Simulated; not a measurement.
# From PBE to G0W0: Sb2Se3 (Antimonselite), part 2 of 3

How far does one-shot GW move the PBE gap of Sb2Se3 (Antimonselite)?

PBE, then G0W0 on it, plane waves, PAW. Known limits of the many-body steps: finite bands, screening cutoff and k mesh; no spin-orbit coupling in G0W0; screening cutoff under 40 eV in some runs.

So far. Step 2 (The PBE band structure): Over mesh and path the gap is 0.975 eV, direct, at k = (0.000, 0.000, 0.250). On the 2×6×2 mesh alone the same run gives 1.024 eV, so that mesh misses an edge of PBE: 1.024 − 0.975 = +0.049 eV.

## 3. The quasiparticle correction

G0W0 replaces the xc potential by a self-energy built once from the orbitals of the start. Levels are corrected in the window of bands that the input names, at points of the mesh.

This step: G0W0 on PBE, plane waves, PAW.

File input.yaml:

```yaml
crystal:
  lattice:
    - [11.77, 0.0, 0.0]
    - [0.0, 3.962, 0.0]
    - [0.0, 0.0, 11.62]
  atoms:
    - { symbol: Sb, position: [0.0305, 0.25, 0.328] }
    - { symbol: Sb, position: [0.9695, 0.75, 0.672] }
    - { symbol: Sb, position: [0.4695, 0.75, 0.828] }
    - { symbol: Sb, position: [0.5305, 0.25, 0.172] }
    - { symbol: Sb, position: [0.1478, 0.75, 0.0397] }
    - { symbol: Sb, position: [0.8522, 0.25, 0.9603] }
    - { symbol: Sb, position: [0.3522, 0.25, 0.5397] }
    - { symbol: Sb, position: [0.6478, 0.75, 0.4603] }
    - { symbol: Se, position: [0.0534, 0.25, 0.8732] }
    - { symbol: Se, position: [0.9466, 0.75, 0.1268] }
    - { symbol: Se, position: [0.4466, 0.75, 0.3732] }
    - { symbol: Se, position: [0.5534, 0.25, 0.6268] }
    - { symbol: Se, position: [0.1302, 0.75, 0.4434] }
    - { symbol: Se, position: [0.8698, 0.25, 0.5566] }
    - { symbol: Se, position: [0.3698, 0.25, 0.9434] }
    - { symbol: Se, position: [0.6302, 0.75, 0.0566] }
    - { symbol: Se, position: [0.2132, 0.25, 0.1935] }
    - { symbol: Se, position: [0.7868, 0.75, 0.8065] }
    - { symbol: Se, position: [0.2868, 0.75, 0.6935] }
    - { symbol: Se, position: [0.7132, 0.25, 0.3065] }
kpoints:
  mp_grid: { grid: [2, 4, 2] }
hamiltonian:
  xc: pbe
scf:
  occupations: { method: fixed }
gw:
  n_empty_bands: 1419
  ecut_chi: 110.0
  qp_bands: [v2, c2]
  qp_kpoints: band_edges
  screening: { model: contour_deformation }
```

Command:

```
$ dft run input.yaml --threads 32 --pin off --max-ram 82944MiB --backend cuda --events-out ev --progress --plain --runs-dir out --devices 1 --max-vram 78GiB
```

Numbers of over 12 decimals in the logs are rounded to 6 here.

Log:

```text
GPUs: using 1 of 1 available (devices: 1).
[...]
GPU FFT provider: cuFFT
GPU libraries: cuBLAS 13.8.1, cuFFT 12.4.0, cuSOLVER 12.3.2
[...]
Crystal: 20 atoms, lattice volume = 541.872 Å³
Basis set: ecut = 420 eV, 10641 PW (Γ)
Bands: 188, of which v1, the nominal top of the filled ones, is band 156 counted from 1 (155 counted from 0)
Symmetry: 8 space group operations
[...]
k-points: 12 of 16
[...]
GPU buffer pool allocated for 172800 grid points (all kernels)
[...]
SCF iter   1: F=—  HF=-117509.741574 eV  |F-HF|=—  |Δ(HF+E_count)|=         —  Δρ=1.47e-3  dr2=1.99e-2  ethr=1.77e-3  ⟨swp⟩=5.0  Hψ=6954  notcnv=0  defer=340
[...]
SCF iter   8: F=-117509.738122 eV  HF=-117509.738122 eV  |F-HF|=2.58e-8  |Δ(HF+E_count)|=   4.66e-7  Δρ=2.35e-6  dr2=7.01e-8  ethr=3.21e-11  ⟨swp⟩=11.6  Hψ=11409  notcnv=0
SCF 1 converged in 8 iterations: F = -117509.738122 eV  dr2 = 7.01e-8
[...]
NSCF: frozen V_eff on 12 k-points
the band table was solved once the SCF had ended and its energy, with any forces and stress, was formed, with the checks that follow a solve (7787 applications of the Hamiltonian). They found nothing against the state; the energy, forces and stress were not computed again (output.eigenvalues in the input reference)
[...]
G₀W₀ screening: q 1/12
[... further progress lines ...]
SCF converged after 8 iterations
Free energy (F): -117509.738122 eV
[...]
Internal energy: -117509.738122 eV  (E = F + TS)
E sigma→0 (E₀):  -117509.738122 eV
Fermi energy:    8.405771 eV
[...]
--- Band table (eV; the first three rows and the last of 12) ---
[... rows of the band table ...]
--- G₀W₀: contour deformation, 7 samples at zero and on the imaginary axis and 1 off it, 16 q-points, 1419 empty bands' worth ---
  eigenvalues of the whole cell's RPA ε∞ on this k-mesh (on a slab, of 1 + 4πα/V) = 11.7164, 17.6858, 18.4524; static W/v taken at q = 0 is 0.060721
  bands read: the sum over 1575 bands ends inside a degenerate multiplet in 10 slots, whose members it reads at an even weight; the widest, k=10: bands 1573 to 1576 (counted from 1) at 3/4 each
  gw.qp_kpoints: band_edges: 11 of 12 stored k-points solved, in 1 pass; an edge of the gap read off the rows below is read off those points alone
    valence top: of the k-points left out ik 11 came nearest to being solved in a further pass, in band 156 (counted from 1, as in the quasiparticle table): it holds the edge there only if its correction is more favourable than any solved in that band by at least 0.736 eV; those differ by 0.118 eV
    conduction bottom: of the k-points left out ik 11 came nearest to being solved in a further pass, in band 157 (counted from 1, as in the quasiparticle table): it holds the edge there only if its correction is more favourable than any solved in that band by at least 0.685 eV; those differ by 0.085 eV
    ik  band        ε_KS         Σx   Σc(E_QP)       V_xc       Z   E_QP_lin       E_QP  E_QP is
     0   155      8.2755   -16.1483     0.9021   -14.9188  0.7438     7.9460     7.9481  root
     0   156      8.3431   -16.0236     0.5872   -15.1687  0.7477     8.0742     8.0754  root
     0   157      9.5311    -9.8169    -3.0865   -12.8790  0.7688     9.5068     9.5068  root
     0   158      9.6402   -10.1519    -3.4631   -13.7072  0.7651     9.7326     9.7324  root
     1   155      8.3211   -16.7214     1.1750   -15.2012  0.7405     7.9734     7.9758  root
     1   156      8.3211   -16.7214     1.1750   -15.2012  0.7405     7.9734     7.9758  root
     1   157      9.4348   -10.0071    -3.1925   -13.2115  0.7653     9.4468     9.4468  root
     1   158      9.4348   -10.0071    -3.1925   -13.2115  0.7653     9.4468     9.4468  root
     2   155      8.0784   -16.3152     1.1558   -14.8046  0.7415     7.7209     7.7236  root
     2   156      8.0977   -16.7287     1.2758   -15.0948  0.7404     7.7368     7.7396  root
     2   157      9.6984    -9.6065    -3.1767   -12.7586  0.7656     9.6738     9.6737  root
     2   158     10.0527   -10.1290    -3.4557   -13.6584  0.7633    10.1264    10.1263  root
     3   155      8.1487   -16.7022     1.2777   -15.0577  0.7397     7.7790     7.7819  root
     3   156      8.1487   -16.7022     1.2777   -15.0577  0.7397     7.7790     7.7819  root
     3   157      9.9585    -9.8313    -3.3740   -13.2514  0.7635    10.0046    10.0046  root
     3   158      9.9585    -9.8313    -3.3740   -13.2514  0.7635    10.0046    10.0046  root
     4   155      8.1071   -16.4829     1.1496   -14.9709  0.7429     7.7420     7.7448  root
     4   156      8.1071   -16.4829     1.1496   -14.9709  0.7429     7.7420     7.7448  root
     4   157     10.1720    -9.3292    -3.4552   -12.8189  0.7633    10.2065    10.2065  root
     4   158     10.1720    -9.3292    -3.4552   -12.8189  0.7633    10.2065    10.2065  root
     5   155      7.8888   -16.6446     1.4536   -14.8056  0.7356     7.4999     7.5035  root
     5   156      7.8888   -16.6446     1.4536   -14.8056  0.7356     7.4999     7.5035  root
     5   157      9.9062    -9.9117    -3.3326   -13.2873  0.7634     9.9493     9.9492  root
     5   158      9.9062    -9.9117    -3.3326   -13.2873  0.7634     9.9493     9.9492  root
     6   155      8.4058   -16.2099     0.9719   -14.9043  0.7431     8.0699     8.0720  root
     6   156      8.4058   -16.2099     0.9719   -14.9043  0.7431     8.0699     8.0720  root
     6   157      9.5840   -10.2371    -3.2670   -13.5594  0.7650     9.6393     9.6393  root
     6   158      9.5840   -10.2371    -3.2670   -13.5594  0.7650     9.6393     9.6393  root
     7   155      8.1918   -16.5957     1.4653   -14.7520  0.7342     7.8099     7.8134  root
     7   156      8.1918   -16.5957     1.4653   -14.7520  0.7342     7.8099     7.8134  root
     7   157      9.4362   -10.0443    -3.2334   -13.3067  0.7650     9.4651     9.4651  root
     7   158      9.4362   -10.0443    -3.2334   -13.3067  0.7650     9.4651     9.4651  root
     8   155      8.0913   -16.5631     1.2805   -14.9201  0.7399     7.7258     7.7287  root
     8   156      8.0913   -16.5631     1.2805   -14.9201  0.7399     7.7258     7.7287  root
     8   157      9.6449    -9.5950    -3.2961   -12.9091  0.7668     9.6628     9.6628  root
     8   158      9.6449    -9.5950    -3.2961   -12.9091  0.7668     9.6628     9.6628  root
     9   155      8.0885   -16.7167     1.2614   -15.0923  0.7397     7.7226     7.7255  root
     9   156      8.0885   -16.7167     1.2614   -15.0923  0.7397     7.7226     7.7255  root
     9   157     10.1484    -9.8354    -3.4722   -13.3677  0.7614    10.2085    10.2084  root
     9   158     10.1484    -9.8354    -3.4722   -13.3677  0.7614    10.2085    10.2084  root
    10   155      7.9497   -16.4844     1.3779   -14.7253  0.7365     7.5650     7.5686  root
    10   156      7.9497   -16.4844     1.3779   -14.7253  0.7365     7.5650     7.5686  root
    10   157     10.3136    -9.7693    -3.4959   -13.3144  0.7597    10.3629    10.3628  root
    10   158     10.3136    -9.7693    -3.4959   -13.3144  0.7597    10.3629    10.3628  root
```

The job ended after 1.9 min (1 × NVIDIA GB200 (shared by 2 runs) with 32 threads of Arm Neoverse V2, shared host; peak memory 8.8 GiB).

Numbers from this step:

```yaml
bands_summed: 1575
rpa_eps_infinity_on_this_mesh_eigenvalues: 11.72, 17.69, 18.45
plane_waves_in_the_screening_matrix: 1449
q_points_in_the_mesh: 16
g0w0_gap_over_the_corrected_points: 1.371 eV
k_of_the_valence_top: 0, 0, 0
k_of_the_conduction_bottom: 0, 0, -0.5
starting_gap_on_the_mesh: 1.029 eV
z_at_the_valence_top: 0.7477
z_at_the_conduction_bottom: 0.7653
least_direct_g0w0_gap_over_the_corrected_points: 1.431 eV
```

Over 11 of 12 irreducible mesh points the G0W0 gap is 1.371 eV, from k = Γ to k = (0.000, 0.000, -0.500). The PBE gap of this run on the mesh is 1.029 eV. Other states bound it: the two that bound the G0W0 gap lie 1.092 eV apart in PBE, so state for state the correction is 1.371 − 1.092 = +0.279 eV, while gap against gap it is 1.371 − 1.029 = +0.342 eV. The start of this run differs from the step before in mesh (2×6×2 and 2×4×2).

Labels follow the order of the start: v1 is the top filled band, c1 the lowest empty one; levels that stay degenerate share a row, the window can cut a multiplet, doubted levels are not marked in this list, bands outside the window were not corrected, and the list may be a part of the corrected levels. The levels before and after the correction (eV, zero at the valence-band top of each column):

```
           conduction bottom  valence top
Kohn-Sham               1.03         0.00
     G0W0               1.37         0.00
```

```
                      level  occupation  energy (eV)
Kohn-Sham              Γ v2           2       -0.130
Kohn-Sham              Γ v1           2       -0.063
Kohn-Sham              Γ c1           0        1.125
Kohn-Sham              Γ c2           0        1.234
Kohn-Sham  (0 0 -0.5) v2-v1           2       -0.085
Kohn-Sham  (0 0 -0.5) c1-c2           0        1.029
     G0W0              Γ v2           2       -0.127
     G0W0              Γ v1           2        0.000
     G0W0              Γ c1           0        1.431
     G0W0              Γ c2           0        1.657
     G0W0  (0 0 -0.5) v2-v1           2       -0.100
     G0W0  (0 0 -0.5) c1-c2           0        1.371
```

The parts of the quasiparticle energy for the two states that bound the G0W0 gap, in eV on the run's own scale (QP = start + Σx + Σc − Vxc, with Σc at the quasiparticle energy):

```
             edge                       k  band  start       Σx      Σc      Vxc      Z     QP
      valence top                       Γ   156  8.343  −16.024   0.587  −15.169  0.748  8.075
conduction bottom  (0.000, 0.000, -0.500)   157  9.435  −10.007  −3.192  −13.211  0.765  9.447
```

## 4. Spin-orbit coupling

This run has two-component orbitals with spin-orbit coupling.

This step: DFT, PBE with spin-orbit coupling, plane waves, PAW.

Edit input.yaml of step 3 so:

```diff
@@ -27,3 +27,15 @@
 kpoints:
-  mp_grid: { grid: [2, 4, 2] }
+  mp_grid: { grid: [2, 6, 2] }
+  band_path:
+    path:
+      - [0.0, 0.0, 0.0]
+      - [0.5, 0.0, 0.0]
+      - [0.5, 0.5, 0.0]
+      - [0.0, 0.5, 0.0]
+      - [0.0, 0.0, 0.5]
+      - [0.5, 0.0, 0.5]
+      - [0.5, 0.5, 0.5]
+      - [0.0, 0.5, 0.5]
+      - [0.0, 0.0, 0.25]
+    npoints: 1
 hamiltonian:
@@ -31,8 +43,10 @@
 scf:
-  occupations: { method: fixed }
-gw:
-  n_empty_bands: 1419
-  ecut_chi: 110.0
-  qp_bands: [v2, c2]
-  qp_kpoints: band_edges
-  screening: { model: contour_deformation }
+  occupations: { method: fermi_dirac, width: 0.02 }
+  n_extra_bands: 20
+magnetization:
+  noncollinear: true
+  spin_orbit: true
+output:
+  eigenvalues: true
+  forces: true
+  stress: true
```

Log:

```text
[...]
GPUs: using 1 of 1 available (devices: 1).
[...]
non-collinear run that drives no moment, with spin-orbit: no starting moment large enough to seed its density (crystal.atoms[].spin), no starting occupations that ask for one, no magnetisation constraint and no magnetic field, so the semilocal B_xc is pinned to zero
[...]
GPU FFT provider: cuFFT
GPU libraries: cuBLAS 13.8.1, cuFFT 12.4.0, cuSOLVER 12.3.2
[...]
Crystal: 20 atoms, lattice volume = 541.872 Å³
Basis set: ecut = 420 eV, 10641 PW (Γ), exchange–correlation on 160×54×160 points (8 copies of the dense FFT grid, shifted against one another)
Bands: 332, of which v1, the nominal top of the filled ones, is band 312 counted from 1 (311 counted from 0)
Symmetry: 8 space group operations + 8 with time reversal
[...]
k-points: 16 of 24
Projection manifold: j_resolved (fully-relativistic pseudo-atomic orbitals)
[...]
GPU buffer pool allocated for 172800 grid points (all kernels)
[...]
SCF iter   1: F=—  HF=-117531.836639 eV  |F-HF|=—  |Δ(HF+E_count)|=         —  Δρ=2.62e-2  dr2=4.07e0  dr2_m=0.00e0 (ungated)  ethr=3.10e-3  |M|=0.00e0 ∫|m|=0.00e0 μB  |m|>n=0.0e0 m-floor=0.0e0 τ_xc=0.0e0  β_m=0.30  ⟨swp⟩=6.3  Hψ=11964  notcnv=0  defer=2
[...]
spin=Noncollinear: Resta preconditioning applied to the charge; magnetization (m_x, m_y, m_z) channels mix plain (no charge-response kernel on spin).
[...]
site 5: m = (+0.0000, +0.0000, +0.0000) μB, |m| = 0.0000 μB  (R = 1.06 Å)
  site 6: m = (+0.0000, +0.0000, +0.0000) μB, |m| = 0.0000 μB  (R = 1.06 Å)
  site 7: m = (+0.0000, +0.0000, +0.0000) μB, |m| = 0.0000 μB  (R = 1.06 Å)
[...]
site 16: m = (+0.0000, +0.0000, +0.0000) μB, |m| = 0.0000 μB  (R = 1.10 Å)
  site 17: m = (+0.0000, +0.0000, +0.0000) μB, |m| = 0.0000 μB  (R = 1.10 Å)
  site 18: m = (+0.0000, +0.0000, +0.0000) μB, |m| = 0.0000 μB  (R = 1.10 Å)
  site 19: m = (+0.0000, +0.0000, +0.0000) μB, |m| = 0.0000 μB  (R = 1.10 Å)
Free energy (F): -117530.824886 eV
[...]
Internal energy: -117530.824886 eV  (E = F + TS)
E sigma→0 (E₀):  -117530.824886 eV
Fermi energy:    8.898916 eV
[...]
--- Forces (eV/Å), atoms counted from 1 ---
  atom   1  Sb    -0.40451453     0.00000000    -0.14471448
  atom   2  Sb     0.40451453     0.00000000     0.14471448
  atom   3  Sb     0.40451453     0.00000000    -0.14471448
  atom   4  Sb    -0.40451453     0.00000000     0.14471448
  atom   5  Sb     0.18902879     0.00000000    -0.33259394
  atom   6  Sb    -0.18902879     0.00000000     0.33259394
  atom   7  Sb    -0.18902879     0.00000000    -0.33259394
  atom   8  Sb     0.18902879     0.00000000     0.33259394
[...]
atom  17  Se     0.29970141     0.00000000     0.12922388
  atom  18  Se    -0.29970141     0.00000000    -0.12922388
  atom  19  Se    -0.29970141     0.00000000     0.12922388
  atom  20  Se     0.29970141     0.00000000    -0.12922388
  max |Σ_I F_I| component: 5.55e-17 eV/Å
--- Stress (GPa, compression-positive) ---
        3.686034       0.000000       0.000000
        0.000000       3.408100       0.000000
        0.000000       0.000000       3.048768
  P = ⅓ Tr σ = 3.3810 GPa (33.810 kbar)
--- Band table (eV; the first three rows and the last of 16) ---
[... rows of the band table ...]
[key lines of the parts left out:]
SCF converged after 11 iterations
Magnetization: |M| = 0.0000 μB,  M = (+0.0000, +0.0000, +0.0000) μB
```

It took 5.1 s on 1 × NVIDIA GB200 (shared by 2 runs) with 32 threads; peak memory 3 GiB; 44 s of CPU time.

Numbers from this step:

```yaml
pressure: 3.381 GPa
gap: 0.8802 eV
valence_top_at: k = (0.000, 0.000, 0.250)
conduction_bottom_at: k = (0.000, 0.000, 0.250)
least_direct_gap: 0.8802 eV
```

Over mesh and listed points the gap is 0.880 eV, direct, at k = (0.000, 0.000, 0.250). On the 2×6×2 mesh alone the same run gives 0.967 eV, so that mesh misses an edge of PBE+SOC: 0.967 − 0.880 = +0.087 eV. PBE+SOC against PBE: 0.880 − 0.975 = −0.095 eV, with the same mesh, set of files (read in its fully relativistic form for the spin-orbit run) and cutoff, and both edges at the same k points. The spin-orbit run sees mesh and listed points alone, so its gap is an upper bound: the coupling can move an edge off these points, and the change over the zone, its sign included where it is small, is not known.

(Continued in part 3 of 3.)

[Paths, hosts, dates, memory and timing lines, banners, echoed tables and standing remarks are left out of the program output.]

[Logs are printed without paths, hosts, clocks, repeated set-up lines and the standing remarks that a program may print on its own settings, such as how far it seeks lower states.]

[Runs of the session that timed out or met a known fault of the program may be left out.]

[Cells called generated may have been cut or substituted from an entry of the Crystallography Open Database or the Materials Project.]

[Hosts, paths, dates, database ids (printed as entryN), source tags and the programs' standing remarks are cut or masked in the printed files.]

[Where an RPA ε∞ is given, it is that of the G0W0 mesh and is not shown converged in it. Names of k-points follow the symmetry that the program found, which can be lower than the space group named. Band edges on a path are those of the sampled points; other points can move an edge, and change direct to indirect where valleys lie close.]

[Hybrid gaps are those of their k-mesh and are not shown converged in it.]
